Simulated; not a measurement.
# Charge state 0 of O_i (6-fold void) in Na2WO4 (Fd-3m)

One charge state (0) of a self-interstitial in Na2WO4 (Fd-3m), run in a cell of 56 host atoms with 1 O put in.

Calculated with an electronic-structure code; plane-wave PAW DFT, PBEsol; relaxation and single points of a defect supercell.

**1. The starting structure**

The cell holds 57 atoms: 16 Na, 8 W and 33 O. Cell: a = 9.109 Å, b = 9.109 Å, c = 9.109 Å, α = 90.0°, β = 90.0°, γ = 90.0°. It derives from Na2WO4 (space group Fd-3m). Nearest the centre at fractional (0.625, 0.398, 0.352): O57 at 0.00 Å, O31 at 1.99 Å, O52 at 1.99 Å, W19 at 1.99 Å, W24 at 1.99 Å, O39 at 2.20 Å, O53 at 2.20 Å, O47 at 2.39 Å.

Known beforehand: the electronic dielectric constant, 2.87, and the static one, 6.09, from a response run on this crystal (DFPT, PBEsol) at that run's own cell.

The cell's shortest repeat is 9.1 Å.

**2. Geometry, PBEsol**

Each atom starts 0.05 Å or so off its site in a random direction: a symmetric start keeps its symmetry, and would miss off-centre moves and Jahn–Teller distortions. Forces are taken at one point at (¼, ¼, ¼).

Contents of q0.relax/input.yaml:

```yaml
crystal:
  lattice:
    - [9.1091061, 0.0, 0.0]
    - [0.0, 9.1091061, 0.0]
    - [0.0, 0.0, 9.1091061]
  atoms:
    - { symbol: Na, position: [0.125, 0.375, 0.375] }
    - { symbol: Na, position: [0.125, 0.875, 0.875] }
    - { symbol: Na, position: [0.625, 0.375, 0.875] }
    - { symbol: Na, position: [0.625, 0.875, 0.375] }
    - { symbol: Na, position: [0.375, 0.125, 0.375] }
    - { symbol: Na, position: [0.375, 0.625, 0.875] }
    - { symbol: Na, position: [0.875, 0.125, 0.875] }
    - { symbol: Na, position: [0.875, 0.625, 0.375] }
    - { symbol: Na, position: [0.375, 0.375, 0.125] }
    - { symbol: Na, position: [0.375, 0.875, 0.625] }
    - { symbol: Na, position: [0.875, 0.375, 0.625] }
    - { symbol: Na, position: [0.875, 0.875, 0.125] }
    - { symbol: Na, position: [0.125, 0.125, 0.125] }
    - { symbol: Na, position: [0.125, 0.625, 0.625] }
    - { symbol: Na, position: [0.625, 0.125, 0.625] }
    - { symbol: Na, position: [0.625, 0.625, 0.125] }
    - { symbol: W, position: [0.25, 0.25, 0.75] }
    - { symbol: W, position: [0.25, 0.75, 0.25] }
    - { symbol: W, position: [0.75, 0.25, 0.25] }
    - { symbol: W, position: [0.75, 0.75, 0.75] }
    - { symbol: W, position: [0.0, 0.0, 0.5] }
    - { symbol: W, position: [0.0, 0.5, 0.0] }
    - { symbol: W, position: [0.5, 0.0, 0.0] }
    - { symbol: W, position: [0.5, 0.5, 0.5] }
    - { symbol: O, position: [0.36328797, 0.13671203, 0.63671203] }
    - { symbol: O, position: [0.36328797, 0.63671203, 0.13671203] }
    - { symbol: O, position: [0.86328797, 0.13671203, 0.13671203] }
    - { symbol: O, position: [0.86328797, 0.63671203, 0.63671203] }
    - { symbol: O, position: [0.13671203, 0.36328797, 0.63671203] }
    - { symbol: O, position: [0.13671203, 0.86328797, 0.13671203] }
    - { symbol: O, position: [0.63671203, 0.36328797, 0.13671203] }
    - { symbol: O, position: [0.63671203, 0.86328797, 0.63671203] }
    - { symbol: O, position: [0.13671203, 0.13671203, 0.86328797] }
    - { symbol: O, position: [0.13671203, 0.63671203, 0.36328797] }
    - { symbol: O, position: [0.63671203, 0.13671203, 0.36328797] }
    - { symbol: O, position: [0.63671203, 0.63671203, 0.86328797] }
    - { symbol: O, position: [0.36328797, 0.36328797, 0.86328797] }
    - { symbol: O, position: [0.36328797, 0.86328797, 0.36328797] }
    - { symbol: O, position: [0.86328797, 0.36328797, 0.36328797] }
    - { symbol: O, position: [0.86328797, 0.86328797, 0.86328797] }
    - { symbol: O, position: [0.38671203, 0.11328797, 0.11328797] }
    - { symbol: O, position: [0.38671203, 0.61328797, 0.61328797] }
    - { symbol: O, position: [0.88671203, 0.11328797, 0.61328797] }
    - { symbol: O, position: [0.88671203, 0.61328797, 0.11328797] }
    - { symbol: O, position: [0.11328797, 0.38671203, 0.11328797] }
    - { symbol: O, position: [0.11328797, 0.88671203, 0.61328797] }
    - { symbol: O, position: [0.61328797, 0.38671203, 0.61328797] }
    - { symbol: O, position: [0.61328797, 0.88671203, 0.11328797] }
    - { symbol: O, position: [0.11328797, 0.11328797, 0.38671203] }
    - { symbol: O, position: [0.11328797, 0.61328797, 0.88671203] }
    - { symbol: O, position: [0.61328797, 0.11328797, 0.88671203] }
    - { symbol: O, position: [0.61328797, 0.61328797, 0.38671203] }
    - { symbol: O, position: [0.38671203, 0.38671203, 0.38671203] }
    - { symbol: O, position: [0.38671203, 0.88671203, 0.88671203] }
    - { symbol: O, position: [0.88671203, 0.38671203, 0.88671203] }
    - { symbol: O, position: [0.88671203, 0.88671203, 0.38671203] }
  supercell: [1, 1, 1]
  defects:
    - { interstitial: { symbol: O, position: [0.625, 0.398085, 0.351915] } }
basis:
  ecutwfc: 420
  xc_grid: 2
hamiltonian:
  xc: pbesol
kpoints:
  mp_grid: { grid: [1, 1, 1], shift: [0.25, 0.25, 0.25] }
scf:
  occupations: { method: fixed }
  max_iter: 100
output:
  forces: true
  charged_corrections: { epsilon: 2.87, static_epsilon: 6.09 }
relax:
  f_tol: 0.02
  max_steps: 80
  random_displacement: { amplitude: 0.05, seed: 8674 }
checkpoint:
  write: "../q0.relax.run"
  compress: false
  write_wavefunctions: true
  write_every: 100000
```

On the command line:

```
> dft run input.yaml --threads 4 --pin off --max-ram 7536MiB --backend cpu --events-out ev --progress --plain --runs-dir out
```

Numbers of over 12 decimals in the logs are rounded to 6 here.

Output:

```text
[... repeated set-up lines and file paths are left out, and long positions are rounded to six places ...]
Engine: dft, aarch64-unknown-linux-gnu
Pseudopotentials: kind: paw
Pseudopotential: Na, paw, valence charge 9, recommended cutoff 420 eV (normal), Na.paw
Pseudopotential: W, paw, valence charge 14, recommended cutoff 420 eV (normal), W.paw
Pseudopotential: O, paw, valence charge 6, recommended cutoff 420 eV (normal), O.paw
Functional definition: PBEsol
  exchange = pbesol_x
  correlation = pbesol_c
Crystal: 57 atoms, lattice volume = 755.835 Å³
Basis set: ecut = 420 eV, 14771 PW (Γ), exchange–correlation on 128×128×128 points (8 copies of the dense FFT grid, shifted against one another)
Bands: 284, of which v1, the nominal top of the filled ones, is band 227 counted from 1 (226 counted from 0)
Symmetry: 1 space group operations
k-points: 1
Non-local potential: Na, projectors of the file, l = 0: 3, l = 1: 2, l = 2: 1
Non-local potential: W, projectors of the file, l = 0: 3, l = 1: 2, l = 2: 2, l = 3: 1
Non-local potential: O, projectors of the file, l = 0: 2, l = 1: 2, l = 2: 1
PAW form: soft (Blöchl's): semilocal exchange-correlation on the pseudo side does not see the compensation charge
PAW frozen core: Na, regenerated for the run's functional, and the local potential with it (the file was generated under x = pbe(κ = 0.804, μ = 0.219515), c = pbe(β = 0.066725))
PAW frozen core: W, regenerated for the run's functional, and the local potential with it (the file was generated under x = pbe(κ = 0.804, μ = 0.219515), c = pbe(β = 0.066725))
PAW frozen core: O, regenerated for the run's functional, and the local potential with it (the file was generated under x = pbe(κ = 0.804, μ = 0.219515), c = pbe(β = 0.066725))
PAW one-centre angular grid: Na, 110 points (default); XC on 64 Gauss nodes
PAW one-centre angular grid: W, 590 points (default); XC on 64 Gauss nodes
PAW one-centre angular grid: O, 110 points (default); XC on 64 Gauss nodes
Initial density: superposition of atomic densities (neutral atoms: chi_scale 0, normalization atom), corrected by the library's trained network
Initial wavefunctions: pseudopotential atomic-orbital guess
Functional: x = pbesol(κ = 0.804, μ = 0.123457), c = pbesol(β = 0.046)
SCF iter   1: F=—  HF=-124206.036589 eV  |F-HF|=—  |Δ(HF+E_count)|=         —  Δρ=2.42e-2  dr2=3.39e0  ethr=1.77e-3  ⟨swp⟩=5.0  Hψ=815  notcnv=0  defer=54
preconditioner: auto → Resta (q_TF=auto, 2.506 Å⁻¹)  ε∞=3.5  [insulator: Δε(μ)=0.156 eV  Ē_g=16.153 eV  n_scr=202 (ndim 8)  ℏωp=25.6 eV  f_vac=0.052  ε∞_Penn≈3.5]
SCF iter   2: F=—  HF=-124206.116173 eV  |F-HF|=—  |Δ(HF+E_count)|=   7.96e-2  Δρ=3.57e-2  dr2=6.25e0  ethr=7.46e-4  ⟨swp⟩=3.0  Hψ=443  notcnv=0  defer=50
SCF iter   3: F=—  HF=-124205.503801 eV  |F-HF|=—  |Δ(HF+E_count)|=   6.12e-1  Δρ=1.74e-2  dr2=1.54e0  ethr=7.46e-4  ⟨swp⟩=2.0  Hψ=310  notcnv=0  defer=52
SCF iter   4: F=—  HF=-124205.466682 eV  |F-HF|=—  |Δ(HF+E_count)|=   3.71e-2  Δρ=2.06e-2  dr2=1.57e0  ethr=3.40e-4  ⟨swp⟩=2.0  Hψ=234  notcnv=0  defer=52
SCF iter   5: F=—  HF=-124205.431238 eV  |F-HF|=—  |Δ(HF+E_count)|=   3.54e-2  Δρ=2.03e-2  dr2=1.47e0  ethr=3.40e-4  ⟨swp⟩=1.0  Hψ=232  notcnv=0  defer=52
SCF iter   6: F=—  HF=-124205.418474 eV  |F-HF|=—  |Δ(HF+E_count)|=   1.28e-2  Δρ=1.89e-2  dr2=1.22e0  ethr=3.23e-4  ⟨swp⟩=2.0  Hψ=233  notcnv=0  defer=52
SCF iter   7: F=—  HF=-124205.434304 eV  |F-HF|=—  |Δ(HF+E_count)|=   1.58e-2  Δρ=2.07e-2  dr2=1.49e0  ethr=2.68e-4  ⟨swp⟩=2.0  Hψ=233  notcnv=0  defer=52
SCF iter   8: F=—  HF=-124205.429608 eV  |F-HF|=—  |Δ(HF+E_count)|=   4.70e-3  Δρ=1.68e-2  dr2=9.08e-1  ethr=2.68e-4  ⟨swp⟩=2.0  Hψ=304  notcnv=0  defer=55
SCF iter   9: F=—  HF=-124205.418672 eV  |F-HF|=—  |Δ(HF+E_count)|=   1.09e-2  Δρ=1.87e-2  dr2=1.27e0  ethr=2.00e-4  ⟨swp⟩=2.0  Hψ=235  notcnv=0  defer=54
SCF iter  10: F=—  HF=-124205.411825 eV  |F-HF|=—  |Δ(HF+E_count)|=   6.85e-3  Δρ=2.23e-2  dr2=2.03e0  ethr=2.00e-4  ⟨swp⟩=2.0  Hψ=235  notcnv=0  defer=50
SCF iter  11: F=—  HF=-124205.394638 eV  |F-HF|=—  |Δ(HF+E_count)|=   1.72e-2  Δρ=1.43e-2  dr2=5.73e-1  ethr=2.00e-4  ⟨swp⟩=1.0  Hψ=234  notcnv=0  defer=50
SCF iter  12: F=—  HF=-124205.397602 eV  |F-HF|=—  |Δ(HF+E_count)|=   2.96e-3  Δρ=2.62e-2  dr2=2.51e0  ethr=1.26e-4  ⟨swp⟩=2.0  Hψ=235  notcnv=0  defer=50  recentre
SCF iter  13: F=—  HF=-124205.392062 eV  |F-HF|=—  |Δ(HF+E_count)|=   5.54e-3  Δρ=1.86e-2  dr2=1.25e0  ethr=1.26e-4  ⟨swp⟩=1.0  Hψ=234  notcnv=0  defer=50
SCF iter  14: F=—  HF=-124205.385510 eV  |F-HF|=—  |Δ(HF+E_count)|=   6.55e-3  Δρ=1.34e-2  dr2=6.31e-1  ethr=1.26e-4  ⟨swp⟩=1.0  Hψ=234  notcnv=0  defer=50
SCF iter  15: F=—  HF=-124205.385194 eV  |F-HF|=—  |Δ(HF+E_count)|=   3.17e-4  Δρ=2.36e-2  dr2=2.15e0  ethr=1.26e-4  ⟨swp⟩=1.0  Hψ=234  notcnv=0  defer=50  recentre
SCF iter  16: F=—  HF=-124205.384884 eV  |F-HF|=—  |Δ(HF+E_count)|=   3.09e-4  Δρ=2.25e-2  dr2=1.96e0  ethr=1.26e-4  ⟨swp⟩=1.0  Hψ=234  notcnv=0  defer=50
SCF iter  17: F=—  HF=-124205.381947 eV  |F-HF|=—  |Δ(HF+E_count)|=   2.94e-3  Δρ=1.13e-2  dr2=2.84e-1  ethr=1.26e-4  ⟨swp⟩=1.0  Hψ=234  notcnv=0  defer=50
SCF iter  18: F=—  HF=-124205.386505 eV  |F-HF|=—  |Δ(HF+E_count)|=   4.56e-3  Δρ=2.05e-2  dr2=1.40e0  ethr=6.25e-5  ⟨swp⟩=1.0  Hψ=234  notcnv=0  defer=50  recentre
SCF iter  19: F=—  HF=-124205.381428 eV  |F-HF|=—  |Δ(HF+E_count)|=   5.08e-3  Δρ=1.38e-2  dr2=7.27e-1  ethr=6.25e-5  ⟨swp⟩=1.0  Hψ=234  notcnv=0  defer=50
SCF iter  20: F=—  HF=-124205.381092 eV  |F-HF|=—  |Δ(HF+E_count)|=   3.36e-4  Δρ=1.21e-2  dr2=3.76e-1  ethr=6.25e-5  ⟨swp⟩=1.0  Hψ=234  notcnv=0  defer=50
SCF iter  21: F=—  HF=-124205.380658 eV  |F-HF|=—  |Δ(HF+E_count)|=   4.34e-4  Δρ=9.35e-3  dr2=2.74e-1  ethr=6.25e-5  ⟨swp⟩=1.0  Hψ=234  notcnv=0  defer=50
SCF iter  22: F=—  HF=-124205.380541 eV  |F-HF|=—  |Δ(HF+E_count)|=   1.16e-4  Δρ=3.20e-3  dr2=3.89e-2  ethr=6.04e-5  ⟨swp⟩=1.0  Hψ=234  notcnv=0  defer=50
SCF iter  23: F=—  HF=-124205.381097 eV  |F-HF|=—  |Δ(HF+E_count)|=   5.56e-4  Δρ=2.49e-2  dr2=2.15e0  ethr=8.58e-6  ⟨swp⟩=1.0  Hψ=234  notcnv=0  defer=50  recentre
SCF iter  24: F=—  HF=-124205.380717 eV  |F-HF|=—  |Δ(HF+E_count)|=   3.81e-4  Δρ=1.68e-2  dr2=1.09e0  ethr=8.58e-6  ⟨swp⟩=1.0  Hψ=234  notcnv=0  defer=50
SCF iter  25: F=—  HF=-124205.381006 eV  |F-HF|=—  |Δ(HF+E_count)|=   2.89e-4  Δρ=1.52e-2  dr2=8.90e-1  ethr=8.58e-6  ⟨swp⟩=1.0  Hψ=234  notcnv=0  defer=50
SCF iter  26: F=—  HF=-124205.380848 eV  |F-HF|=—  |Δ(HF+E_count)|=   1.58e-4  Δρ=1.07e-2  dr2=3.69e-1  ethr=8.58e-6  ⟨swp⟩=1.0  Hψ=234  notcnv=0  defer=50
[...]
SCF iter  63: F=-124205.388483 eV  HF=-124205.388485 eV  |F-HF|=1.38e-6  |Δ(HF+E_count)|=   4.69e-9  Δρ=2.32e-5  dr2=1.82e-6  ethr=2.20e-9  ⟨swp⟩=1.0  Hψ=522  notcnv=0
SCF 1 converged in 63 iterations: F = -124205.388483 eV  dr2 = 1.82e-6
  greatest PAW one-centre occupation: 1.000 electrons in one spin orbital (limit 2), on the W atom at site 16 (counted from 0), in its partial waves of l = 0
relax step   1: F+E_penalty+E_count = -124205.38848314 eV  Δ(F+E_penalty+E_count) = +0.000e0 eV  max|allowed force component| = 4.614e0 eV/Å  Δτ_max = 0.0000 Å  (63 SCF iters, dr2 threshold 1.00e-5 eV, accepted)
[... the SCF cycles and remarks between the steps are left out from here to the last step ...]
relax step   2: F+E_penalty+E_count = -124207.57405523 eV  Δ(F+E_penalty+E_count) = -2.186e0 eV  max|allowed force component| = 1.032e0 eV/Å  Δτ_max = 0.1980 Å  (46 SCF iters, dr2 threshold 1.00e-4 eV, accepted)
relax step   3: F+E_penalty+E_count = -124208.26266016 eV  Δ(F+E_penalty+E_count) = -6.886e-1 eV  max|allowed force component| = 2.187e0 eV/Å  Δτ_max = 0.2000 Å  (10 SCF iters, dr2 threshold 6.65e-5 eV, accepted)
relax step   4: F+E_penalty+E_count = -124208.73322509 eV  Δ(F+E_penalty+E_count) = -4.706e-1 eV  max|allowed force component| = 2.603e0 eV/Å  Δτ_max = 0.1947 Å  (8 SCF iters, dr2 threshold 1.00e-4 eV, accepted)
relax step   5: F+E_penalty+E_count = -124209.26271671 eV  Δ(F+E_penalty+E_count) = -5.295e-1 eV  max|allowed force component| = 2.177e0 eV/Å  Δτ_max = 0.1948 Å  (7 SCF iters, dr2 threshold 1.00e-4 eV, accepted)
relax step   6: F+E_penalty+E_count = -124209.64049071 eV  Δ(F+E_penalty+E_count) = -3.778e-1 eV  max|allowed force component| = 7.831e-1 eV/Å  Δτ_max = 0.1974 Å  (7 SCF iters, dr2 threshold 1.00e-4 eV, accepted)
relax step   7: F+E_penalty+E_count = -124209.93835447 eV  Δ(F+E_penalty+E_count) = -2.979e-1 eV  max|allowed force component| = 5.081e-1 eV/Å  Δτ_max = 0.2000 Å  (7 SCF iters, dr2 threshold 7.93e-5 eV, accepted)
relax step   8: F+E_penalty+E_count = -124210.10205294 eV  Δ(F+E_penalty+E_count) = -1.637e-1 eV  max|allowed force component| = 3.464e-1 eV/Å  Δτ_max = 0.1950 Å  (7 SCF iters, dr2 threshold 3.34e-5 eV, accepted)
relax step   9: F+E_penalty+E_count = -124210.16213533 eV  Δ(F+E_penalty+E_count) = -6.008e-2 eV  max|allowed force component| = 3.190e-1 eV/Å  Δτ_max = 0.2000 Å  (7 SCF iters, dr2 threshold 5.05e-5 eV, accepted)
relax step  10: F+E_penalty+E_count = -124210.19852776 eV  Δ(F+E_penalty+E_count) = -3.639e-2 eV  max|allowed force component| = 1.373e-1 eV/Å  Δτ_max = 0.1040 Å  (6 SCF iters, dr2 threshold 4.73e-5 eV, accepted)
relax step  11: F+E_penalty+E_count = -124210.20516685 eV  Δ(F+E_penalty+E_count) = -6.639e-3 eV  max|allowed force component| = 1.157e-1 eV/Å  Δτ_max = 0.0489 Å  (7 SCF iters, dr2 threshold 3.50e-6 eV, accepted)
relax step  12: F+E_penalty+E_count = -124210.20618192 eV  Δ(F+E_penalty+E_count) = -1.015e-3 eV  max|allowed force component| = 3.509e-2 eV/Å  Δτ_max = 0.0145 Å  (6 SCF iters, dr2 threshold 2.48e-6 eV, accepted)
SCF iter   1: F=—  HF=-124210.200417 eV  |F-HF|=—  |Δ(HF+E_count)|=         —  Δρ=5.62e-4  dr2=7.29e-4  ethr=9.47e-7  ⟨swp⟩=5.0  Hψ=565  notcnv=0  defer=55
SCF iter   2: F=—  HF=-124210.200280 eV  |F-HF|=—  |Δ(HF+E_count)|=   1.37e-4  Δρ=2.94e-4  dr2=2.13e-4  ethr=1.61e-7  ⟨swp⟩=2.0  Hψ=484  notcnv=0  defer=50
SCF iter   3: F=—  HF=-124210.200247 eV  |F-HF|=—  |Δ(HF+E_count)|=   3.28e-5  Δρ=1.46e-4  dr2=6.85e-5  ethr=4.70e-8  ⟨swp⟩=2.0  Hψ=415  notcnv=0  defer=50
SCF iter   4: F=—  HF=-124210.206294 eV  |F-HF|=—  |Δ(HF+E_count)|=   6.05e-3  Δρ=2.81e-5  dr2=4.00e-6  ethr=1.51e-8  ⟨swp⟩=2.0  Hψ=453  notcnv=0  defer=50
SCF iter   5: F=—  HF=-124210.206295 eV  |F-HF|=—  |Δ(HF+E_count)|=   7.81e-7  Δρ=1.39e-5  dr2=1.23e-6  ethr=8.82e-10  ⟨swp⟩=2.0  Hψ=413  notcnv=0  defer=50
SCF iter   6: F=—  HF=-124210.206295 eV  |F-HF|=—  |Δ(HF+E_count)|=   2.91e-7  Δρ=5.30e-6  dr2=2.12e-7  ethr=2.71e-10  ⟨swp⟩=2.0  Hψ=356  notcnv=0  defer=50
SCF iter   7: F=-124210.206295 eV  HF=-124210.206295 eV  |F-HF|=3.49e-10  |Δ(HF+E_count)|=   1.54e-8  Δρ=2.10e-6  dr2=3.01e-8  ethr=2.20e-11  ⟨swp⟩=5.0  Hψ=833  notcnv=0
SCF 13 converged in 7 iterations: F = -124210.206295 eV  dr2 = 3.01e-8
relax step  13: F+E_penalty+E_count = -124210.20629478 eV  Δ(F+E_penalty+E_count) = -1.129e-4 eV  max|allowed force component| = 3.050e-3 eV/Å  Δτ_max = 0.0050 Å  (7 SCF iters, accepted)
NSCF: frozen V_eff on 1 k-points
the band table was solved once a step of the walk had ended and its energy, with any forces and stress, was formed, with the checks that follow a solve (1151 applications of the Hamiltonian). They found nothing against the state; [...]
SCF converged after 7 iterations
Free energy (F): -124210.206295 eV
Harris-Foulkes:  -124210.206295 eV  (|F-HF|=3.49e-10)
Internal energy: -124210.206295 eV  (E = F + TS)
E sigma→0 (E₀):  -124210.206295 eV
Fermi energy:    5.373590 eV
--- Per-component energies (eV) ---
  E_band       = -5780.031789
  E_kinetic    = 11271.080399
  E_local      = -40369.515148  (includes V_loc(G=0)·N_el)
  E_nonlocal   = 3469.864170
  E_hartree    = 14208.714553
  E_xc         = -5124.318252
  E_vxc        = -5764.771204  (∫ρ·V_xc dr)
  E_paw        = -76562.301359  (= ΣΔE_a)
  E_vpaw       = -2804.209240  (= ΣTr[D̂ρ^β])
  E_aug_tail   = 0.081165  (compensation charges beyond the density's cutoff)
  E_ewald      = -31107.625762
  E_core_change = 3.813939  (= ΣΔE_core)
  E_smearing   = -0.000000  (= −TS)
  E_closure    = 0.000000  (closes the sum)
  Σ components = -124210.206295   (vs F -124210.206295, Δ=0.00e0)
--- Forces (eV/Å), atoms counted from 1 ---
  atom   1  Na    -0.00091805     0.00005679    -0.00008009
  atom   2  Na    -0.00036533    -0.00008792     0.00042238
  [... 13 atoms left out ...]
  atom  16  Na     0.00059301    -0.00126467     0.00023410
  [... 2 atoms left out ...]
  atom  19  W      0.00289435    -0.00298621     0.00241352
  [... 4 atoms left out ...]
  atom  24  W     -0.00045143    -0.00180227    -0.00109106
  [... 6 atoms left out ...]
  atom  31  O      0.00076741     0.00106803    -0.00304842
  [... 3 atoms left out ...]
  atom  35  O     -0.00060011    -0.00090255     0.00014752
  [... 3 atoms left out ...]
  atom  39  O      0.00010260     0.00182768     0.00125136
  [... 7 atoms left out ...]
  atom  47  O     -0.00050622     0.00056858    -0.00030473
  [... 4 atoms left out ...]
  atom  52  O      0.00012896     0.00068453     0.00029303
  atom  53  O      0.00039505     0.00073273     0.00093104
  [... 3 atoms left out ...]
  atom  57  O     -0.00160851     0.00297534    -0.00157419
  max |Σ_I F_I| component: 9.33e-5 eV/Å
--- Band table (eV) ---
  k-point 0: bands = ["-68.7463", "-68.3681", "-68.3526", "-68.3524", [... 276 left out ...] "14.6061", "14.6628", "14.7486", "14.9166"]
--- Relaxed structure (13 steps of the walk, 13 accepted, 0 SCFs on fresh bases) ---
  F+E_penalty+E_count = -124210.20629478 eV   max|allowed force component| = 3.050e-3 eV/Å
  atoms:
    - { symbol: Na, position: [0.126876, 0.374656, 0.378533] }
    - { symbol: Na, position: [0.124870, 0.876746, 0.879284] }
    [... 13 atoms left out ...]
    - { symbol: Na, position: [0.622291, 0.647414, 0.122359] }
    [... 2 atoms left out ...]
    - { symbol: W, position: [0.755333, 0.244906, 0.259611] }
    [... 4 atoms left out ...]
    - { symbol: W, position: [0.498300, 0.501450, 0.499788] }
    [... 6 atoms left out ...]
    - { symbol: O, position: [0.633978, 0.298322, 0.089350] }
    [... 3 atoms left out ...]
    - { symbol: O, position: [0.646309, 0.131297, 0.373163] }
    [... 3 atoms left out ...]
    - { symbol: O, position: [0.873423, 0.354368, 0.371853] }
    [... 7 atoms left out ...]
    - { symbol: O, position: [0.615434, 0.385948, 0.606997] }
    [... 4 atoms left out ...]
    - { symbol: O, position: [0.609530, 0.621093, 0.391106] }
    - { symbol: O, position: [0.380927, 0.388749, 0.390084] }
    [... 3 atoms left out ...]
    - { symbol: O, position: [0.633177, 0.414871, 0.206502] }
```

Wall time 3.2 min (4 threads of Arm Neoverse V1, shared host); peak memory 1.5 GiB.

Relaxation path:

```tsv
step	energy less that of the first step (eV)	largest force component (eV/Å)
1	0.0000	4.6144
2	-2.1856	1.0317
3	-2.8742	2.1868
4	-3.3447	2.6033
5	-3.8742	2.1771
6	-4.2520	0.7831
7	-4.5499	0.5081
8	-4.7136	0.3464
9	-4.7737	0.3190
10	-4.8100	0.1373
11	-4.8167	0.1157
12	-4.8177	0.0351
13	-4.8178	0.0031
```

The atoms that moved most (Å, from the sites as typed, ahead of the random displacement, the mean shift of all atoms taken out):

```tsv
atom	dx	dy	dz	length
O57	0.069	0.152	-1.325	1.335
O31	-0.030	-0.592	-0.432	0.734
Na16	-0.030	0.204	-0.024	0.207
Na3	-0.029	0.065	-0.165	0.180
O27	0.087	-0.039	0.123	0.156
O39	0.087	-0.082	0.078	0.142
O35	0.082	-0.050	0.090	0.131
O48	0.015	0.098	0.048	0.110
```

The largest force component ends at 0.0031 eV/Å, within the tolerance of 0.02 eV/Å. The energy fell by 4.82 eV, counted from the randomly displaced start.

Neighbours of O57 at the end:

```tsv
atom	distance (Å)
O31	1.505
W19	1.967
Na16	2.255
Na9	2.495
O52	2.530
O39	2.713
O53	2.852
O35	2.999
W24	3.044
O44	3.056
```

Among the atoms that came to bonding distance: O31–O57 1.51 Å (from 1.99).

(Part 1 of 2 ends here.)

[Logs are printed without paths, hosts, clocks, repeated set-up lines and the standing remarks that a program may print on its own settings, such as how far it seeks lower states.]

[Hosts, paths, dates, database ids (printed as entryN), source tags and the programs' standing remarks are cut or masked in the printed files.]

[A defect's name tells the site on which it was built; relaxed atoms can leave that site.]

[For some hosts the program warned that the k-mesh of the response run may be too coarse for force constants and the static dielectric constant; such warnings are not shown here.]
